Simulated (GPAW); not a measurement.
# Dielectric function and optical constants of BaF2 (Frankdicksonite)

Aim: the dielectric function of BaF2 (Frankdicksonite), and the optical constants that follow from it.

Program: GPAW 26.7.0. Level of theory: DFT, LDA, plane-wave PAW (GPAW data sets), scalar-relativistic, RPA, optical limit. Results are calculated unless marked as measured.

## 1. Set-up

Symmetry: Fm-3m, No. 225, cubic system. The conventional cell has a = 6.200 Å, b = 6.200 Å, c = 6.200 Å, α = 90.00°, β = 90.00°, γ = 90.00°. Nearest to Ba lie 8 F at 2.68 Å. Nearest to F lie 4 Ba at 2.68 Å. Farther neighbours and most contacts between anions are not listed.

## 2. Ground state

First the ground state: is it a metal or has it a gap?

This step: DFT, LDA, plane-wave PAW (GPAW data sets), scalar-relativistic, ground state (GPAW 26.7.0).

gs.py reads:

```python
from ase import Atoms
from ase.dft.bandgap import bandgap
from gpaw import GPAW, PW, FermiDirac

atoms = Atoms(['Ba', 'F', 'F'],
              cell=[[0.000000000000, 3.100050000000, 3.100050000000],
                    [3.100050000000, 0.000000000000, 3.100050000000],
                    [3.100050000000, 3.100050000000, 0.000000000000]],
              scaled_positions=[[0.000000000000, 0.000000000000, 0.000000000000],
                                [0.750000000000, 0.750000000000, 0.750000000000],
                                [0.250000000000, 0.250000000000, 0.250000000000]],
              pbc=[True, True, True])
atoms.calc = GPAW(mode=PW(500), xc='LDA', kpts={'size': (6, 6, 6), 'gamma': True},
                  occupations=FermiDirac(0.05), maxiter=150, txt='gs.txt')
print('energy (eV)', atoms.get_potential_energy())
print('Fermi level (eV)', atoms.calc.get_fermi_level())
print('valence electrons', atoms.calc.get_number_of_electrons())
print('gap (eV)', bandgap(atoms.calc, output=None)[0])
print('direct gap (eV)', bandgap(atoms.calc, direct=True, output=None)[0])
atoms.calc.write('gs.gpw')
```

Run with:

```
$ OMP_NUM_THREADS=1 python gs.py
```

Numbers of over 12 decimals in the logs are rounded to 6 here.

What it wrote:

```text
__  _  _
 | _ |_)|_||  |
 |__||  | ||/\| - 26.7.0

Versions:
  Python: 3.12.14
  ASE:    3.29.0
  Numpy:  2.5.5
  Scipy:  1.18.1
  Libxc:  7.0.0

Input parameters:
  mode=PW(ecut=500.0),
  kpts=MonkhorstPack(size=(6, 6, 6), gamma=True),
  maxiter=150,
  occupations=Occupations(name='fermi-dirac', width=0.05, fixmagmom=False),
  xc=XC(name='LDA')

Diagonalizing LCAO Hamiltonian
Converting LCAO to pw mode

                     F

            F

       Ba

Atoms  # Å, Bohr magnetons
|   | symbol |        x |        y |        z |    initial magnetic moments |
| 0 |     Ba | 0.000000 | 0.000000 | 0.000000 | ( 0.0000,  0.0000,  0.0000) |
| 1 |      F | 4.650075 | 4.650075 | 4.650075 | ( 0.0000,  0.0000,  0.0000) |
| 2 |      F | 1.550025 | 1.550025 | 1.550025 | ( 0.0000,  0.0000,  0.0000) |

Unit cell  # Å
| periodic |        x |        y |        z |  lengths |    angles |
|      yes | 0.000000 | 3.100050 | 3.100050 | 4.384133 | 60.000000 |
|      yes | 3.100050 | 0.000000 | 3.100050 | 4.384133 | 60.000000 |
|      yes | 3.100050 | 3.100050 | 0.000000 | 4.384133 | 60.000000 |

Number of symmetries: 48
Symmetry operations  # r_c * U_cc + t_c -> r_c
|    | kind |            matrix            |
|  0 |  σ   |  1, 0, 0,  1, 0,-1,  1,-1, 0 |
|  1 |  C2  |  1, 0, 0,  1,-1, 0,  1, 0,-1 |
|  2 |  E   |  1, 0, 0,  0, 1, 0,  0, 0, 1 |
|  3 |  σ   |  1, 0, 0,  0, 0, 1,  0, 1, 0 |
|  4 |  C4  |  1, 0,-1,  1, 0, 0,  1,-1, 0 |
|  5 |  S6  |  1, 0,-1,  1,-1, 0,  1, 0, 0 |
|  6 |  σ   |  1, 0,-1,  0, 1,-1,  0, 0,-1 |
|  7 |  C3  |  1, 0,-1,  0, 0,-1,  0, 1,-1 |
|  8 |  S6  |  1,-1, 0,  1, 0, 0,  1, 0,-1 |
|  9 |  C4  |  1,-1, 0,  1, 0,-1,  1, 0, 0 |
| 10 |  C3  |  1,-1, 0,  0,-1, 1,  0,-1, 0 |
| 11 |  σ   |  1,-1, 0,  0,-1, 0,  0,-1, 1 |
| 12 |  σ   |  0, 1, 0,  1, 0, 0,  0, 0, 1 |
| 13 |  C4  |  0, 1, 0,  0, 1,-1, -1, 1, 0 |
| 14 |  C3  |  0, 1, 0,  0, 0, 1,  1, 0, 0 |
| 15 |  S6  |  0, 1, 0, -1, 1, 0,  0, 1,-1 |
| 16 |  C2  |  0, 1,-1,  1, 0,-1,  0, 0,-1 |
| 17 |  σ   |  0, 1,-1,  0, 1, 0, -1, 1, 0 |
| 18 |  S4  |  0, 1,-1,  0, 0,-1,  1, 0,-1 |
| 19 |  C4  |  0, 1,-1, -1, 1, 0,  0, 1, 0 |
| 20 |  C3  |  0, 0, 1,  1, 0, 0,  0, 1, 0 |
| 21 |  σ   |  0, 0, 1,  0, 1, 0,  1, 0, 0 |
| 22 |  S6  |  0, 0, 1,  0,-1, 1, -1, 0, 1 |
| 23 |  C4  |  0, 0, 1, -1, 0, 1,  0,-1, 1 |
| 24 |  S4  |  0, 0,-1,  1, 0,-1,  0, 1,-1 |
| 25 |  C3  |  0, 0,-1,  0, 1,-1,  1, 0,-1 |
| 26 |  C2  |  0, 0,-1,  0,-1, 0, -1, 0, 0 |
| 27 |  S6  |  0, 0,-1, -1, 0, 0,  0,-1, 0 |
| 28 |  S4  |  0,-1, 1,  1,-1, 0,  0,-1, 0 |
| 29 |  C4  |  0,-1, 1,  0, 0, 1, -1, 0, 1 |
| 30 |  C2  |  0,-1, 1,  0,-1, 0,  1,-1, 0 |
| 31 |  σ   |  0,-1, 1, -1, 0, 1,  0, 0, 1 |
| 32 |  C3  |  0,-1, 0,  1,-1, 0,  0,-1, 1 |
| 33 |  S6  |  0,-1, 0,  0, 0,-1, -1, 0, 0 |
| 34 |  S4  |  0,-1, 0,  0,-1, 1,  1,-1, 0 |
| 35 |  C2  |  0,-1, 0, -1, 0, 0,  0, 0,-1 |
| 36 |  C2  | -1, 1, 0,  0, 1, 0,  0, 1,-1 |
| 37 |  S6  | -1, 1, 0,  0, 1,-1,  0, 1, 0 |
| 38 |  S4  | -1, 1, 0, -1, 0, 1, -1, 0, 0 |
| 39 |  C3  | -1, 1, 0, -1, 0, 0, -1, 0, 1 |
| 40 |  S6  | -1, 0, 1,  0, 0, 1,  0,-1, 1 |
| 41 |  C2  | -1, 0, 1,  0,-1, 1,  0, 0, 1 |
| 42 |  C3  | -1, 0, 1, -1, 1, 0, -1, 0, 0 |
| 43 |  S4  | -1, 0, 1, -1, 0, 0, -1, 1, 0 |
| 44 |  C2  | -1, 0, 0,  0, 0,-1,  0,-1, 0 |
| 45 |  i   | -1, 0, 0,  0,-1, 0,  0, 0,-1 |
| 46 |  σ   | -1, 0, 0, -1, 1, 0, -1, 0, 1 |
| 47 |  C2  | -1, 0, 0, -1, 0, 1, -1, 1, 0 |

BZ-sampling:
  Number of BZ points: 216
  Number of IBZ points: 16

  Monkhorst-Pack size: [6, 6, 6]
  Monkhorst-Pack shift: [0.083333, 0.083333, 0.083333]

K-points  # in reciprocal-cell coordinates
|     |                                coordinates |     weight |
|   0 | (  0.00000000,   0.00000000,   0.00000000) | 0.00462963 |
|   1 | (  0.16666667,   0.16666667,   0.00000000) | 0.02777778 |
|   2 | (  0.16666667,   0.16666667,   0.16666667) | 0.03703704 |
|   3 | (  0.33333333,   0.16666667,   0.16666667) | 0.05555556 |
|   4 | (  0.33333333,   0.33333333,  -0.33333333) | 0.05555556 |
|   5 | (  0.33333333,   0.33333333,   0.00000000) | 0.02777778 |
|   6 | (  0.33333333,   0.33333333,   0.16666667) | 0.11111111 |
|   7 | (  0.33333333,   0.33333333,   0.33333333) | 0.03703704 |
|   8 | (  0.50000000,   0.33333333,  -0.33333333) | 0.11111111 |
|   9 | (  0.50000000,   0.33333333,  -0.16666667) | 0.05555556 |
| ... |                                            |            |
|  15 | (  0.50000000,   0.50000000,   0.50000000) | 0.01851852 |

Plane wave coefficients: 1527
Cutoff: 500.0 eV

Spin-components: 1 (collinear spins)
Bands:           13
Projectors:      16
Spin-degeneracy: 2
Datatype:        complex128

Parallelization:
  kpt:    1
  domain: 1
  band:   1

Density:
  Valence electrons: 24.0
  Components: 1
  Grid points: [24 24 24]
  Charge: 0.0  # |e|

Potential:
  Grid points: [24 24 24]

species:
  Ba:
    name:    Barium
    id:
    Z:       56.0
    valence: 10
    core:    46
    charge:  0.0  # [|e|]
    compensation charges:
      type: gauss
      rc: 0.37  # [Å]
      lmax: 2
    cutoffs:
      filter: 2.06  # [Å]
      core: 2.33  # [Å]
    projectors
    | kind |    occ | energy [eV] | rcut [Å] |
    |   5s |  2.000 |     -33.774 |    1.164 |
    |   6s |  2.000 |      -3.346 |    1.164 |
    |   5p |  6.000 |     -18.813 |    1.164 |
    |    p |        |       0.000 |    1.164 |
    |    d |        |       0.000 |    1.164 |
    |    d |        |      27.211 |    1.164 |

    Using partial waves for Ba as LCAO basis

  F:
    name:    Fluorine
    id:
    Z:       9.0
    valence: 7
    core:    2
    charge:  0.0  # [|e|]
    compensation charges:
      type: gauss
      rc: 0.20  # [Å]
      lmax: 2
    cutoffs:
      filter: 1.14  # [Å]
      core: 0.74  # [Å]
    projectors
    | kind |    occ | energy [eV] | rcut [Å] |
    |   2s |  2.000 |     -29.647 |    0.635 |
    |   2p |  5.000 |     -11.293 |    0.635 |
    |    s |        |      -2.435 |    0.635 |
    |    p |        |      15.918 |    0.635 |
    |    d |        |       0.000 |    0.635 |

    Using partial waves for F as LCAO basis

Reference energy: -226505.691137  # eV

eigensolver:
  PPCG
  Converge bands: occupied
  niter=2

density mixing:
  MSR1-Mixer
  Pratt-step length: 0.05
  Maximum mixing coefficient: 0.75
  Old densities: 10
  SVD Regularization: 0.005
  Good broyden scale: 1.0
  Trust region scale: 1.0
  Backstep threshold: 4.0
  History deletion threshold: 6.0
  Fourier metric: weight=20.0, sigma=0.015

occupation numbers:
  Fermi-Dirac:
    width: 0.0500  # eV

poisson solver:
  ecut: 4000.0  # eV

xc functional:
  name: None

convergence criteria:
- Maximum [total energy] change in last 3 cyles: 0.0005 eV / valence electron
- Maximum integral of absolute [dens]ity change: 0.0001 electrons / valence electron
- Maximum integral of absolute [eigenst]ate change: 4e-08 eV^2 / valence electron
maximum number of iterations: 150

SCF iterations
|iter     |      energy | eigst |  dens |
|iter:   1||  -19.208281 | -0.31 |       |
|iter:   2||  -18.988753 | -1.77 | -1.13 |
|iter:   3||  -18.324771 | -0.50 | -1.17 |
|iter:   4||  -18.310833 | -2.61 | -1.53 |
|iter:   5||  -18.309091 | -3.28 | -1.84 |
|iter:   6||  -18.309219c| -4.72 | -2.79 |
|iter:   7||  -18.309227c| -5.96 | -3.30 |
|iter:   8||  -18.309228c| -7.24 | -4.11c|
|iter:   9||  -18.309228c| -7.88c| -5.02c|

Converged in 9 steps
SCF loop duration: 6.059 s (0.673 s/step)
Energy contributions relative to reference atoms: (reference = -226505.691137)

Energy contributions:
  Kinetic:          15.140463
  Coulomb:         -14.958832
  Zero:              0.397753
  External:          0.000000
  Xc:              -18.888612
  Entropy:          -0.000000
  Spinorbit:         0.000000
  ----------------------------
  Free energy:     -18.309228
  Extrapolated:    -18.309228

dipole moment: (-37.407402, -37.407402, -37.407402)  # |e|*Ang

Fermi level: 3.683
Eigenvalues  # (at kpt = [0.000, 0.000, 0.000])
| band index |      eig [eV] | occ [0-2] |
|          0 |       -21.534 |     2.000 |
|        ... |               |           |
|          4 |        -6.362 |     2.000 |
|          5 |        -6.362 |     2.000 |
|          6 |        -0.117 |     2.000 |
|          7 |        -0.117 |     2.000 |
|          8 |        -0.117 |     2.000 |
|          9 |         1.332 |     2.000 |
|         10 |         1.332 |     2.000 |
|         11 |         1.332 |     2.000 |
|         12 |         7.823 |     0.000 |

Gap: 6.420 eV
Transition (v -> c):
  (s=0, k=3, n=11, [0.33, 0.17, 0.17]) -> (s=0, k=0, n=12, [0.00, 0.00, 0.00])
Direct/indirect transitions are different
Direct gap: 6.491 eV
Transition at: (s=0, k=0, n=11, [0.00, 0.00, 0.00])

--- standard output ---
energy (eV) -18.309228
Fermi level (eV) 3.682884
valence electrons 24.0
gap (eV) 6.420405
direct gap (eV) 6.490908
```

Elapsed: 7.8 s, on 1 thread of Arm Neoverse V1, shared host; peak memory 0.14 GiB.

Numbers from this step:

```
energy                 : -18.31 eV
Fermi energy           : 3.683 eV
gap on the k-mesh      : 6.420 eV
direct gap on the mesh : 6.491 eV
electrons              : 24
```

There is a gap, 6.42 eV on this mesh (points off the mesh can give less), so no carriers' term is needed.

## 3. Bands for the response

At the fixed density, many empty bands are solved on the mesh of the response, since the spectrum sums over them.

This step: DFT, LDA, plane-wave PAW (GPAW data sets), scalar-relativistic, bands at fixed density (GPAW 26.7.0).

nscf.py reads:

```python
from ase.dft.bandgap import bandgap
from gpaw import GPAW, FermiDirac

calc = GPAW('gs.gpw').fixed_density(kpts={'size': (8, 8, 8), 'gamma': True}, nbands=62, convergence={'bands': 56},
                                    occupations=FermiDirac(0.001), txt='nscf.txt')
print('gap (eV)', bandgap(calc, output=None)[0])
print('direct gap (eV)', bandgap(calc, direct=True, output=None)[0])
print('top band over the Fermi level (eV)', min(calc.get_eigenvalues(kpt=k)[55] for k in range(len(calc.get_ibz_k_points()))) - calc.get_fermi_level())
calc.write('full.gpw', mode='all')
```

Run with:

```
$ OMP_NUM_THREADS=1 python nscf.py
```

What it wrote:

```text
Diagonalizing LCAO Hamiltonian
Converting LCAO to pw mode
convergence criteria:
- Maximum integral of absolute [eigenst]ate change: 4e-08 eV^2 / valence electron
maximum number of iterations: 150

SCF iterations
|iter     |      energy | eigst |  dens |
|iter:   1||             | +3.80 |       |
|iter:   2||             | +2.61 |       |
|iter:   3||             | +1.49 |       |
|iter:   4||             | +0.14 |       |
|iter:   5||             | -0.86 |       |
|iter:   6||             | -1.90 |       |
|iter:   7||             | -2.65 |       |
|iter:   8||             | -3.57 |       |
|iter:   9||             | -4.14 |       |
|iter:  10||             | -4.77 |       |
|iter:  11||             | -5.22 |       |
|iter:  12||             | -5.49 |       |
|iter:  13||             | -5.86 |       |
|iter:  14||             | -6.04 |       |
|iter:  15||             | -6.37 |       |
|iter:  16||             | -6.52 |       |
|iter:  17||             | -6.82 |       |
|iter:  18||             | -7.09 |       |
|iter:  19||             | -7.36 |       |
|iter:  20||             | -7.66c|       |
SCF steps: 20
  __  _  _
 | _ |_)|_||  |
 |__||  | ||/\| - 26.7.0

Versions:
  Python: 3.12.14
  ASE:    3.29.0
  Numpy:  2.5.5
  Scipy:  1.18.1
  Libxc:  7.0.0

Input parameters:
  mode=PW(ecut=500.0),
  convergence={'bands': 56},
  gpts=array([24, 24, 24]),
  kpts=MonkhorstPack(size=(8, 8, 8), gamma=True),
  maxiter=150,
  nbands=62,
  occupations=Occupations(name='fermi-dirac', width=0.001, fixmagmom=False),
  parallel={},
  xc=XC(name='LDA')

--- standard output ---
gap (eV) 6.404420
direct gap (eV) 6.490908
top band over the Fermi level (eV) 39.262344
```

The job ended after 95 s (1 thread; peak memory 0.2 GiB).

Numbers from this step:

- gap on the k-mesh: 6.404 eV

(Part 1 of 2 ends here.)

[Machine, clock and banner lines and Python warnings are left out of the logs.]

[Logs are printed without paths, hosts, clocks, repeated set-up lines and the standing remarks that a program may print on its own settings, such as how far it seeks lower states.]

[Hosts, paths, dates, database ids (printed as entryN), source tags and the programs' standing remarks are cut or masked in the printed files.]
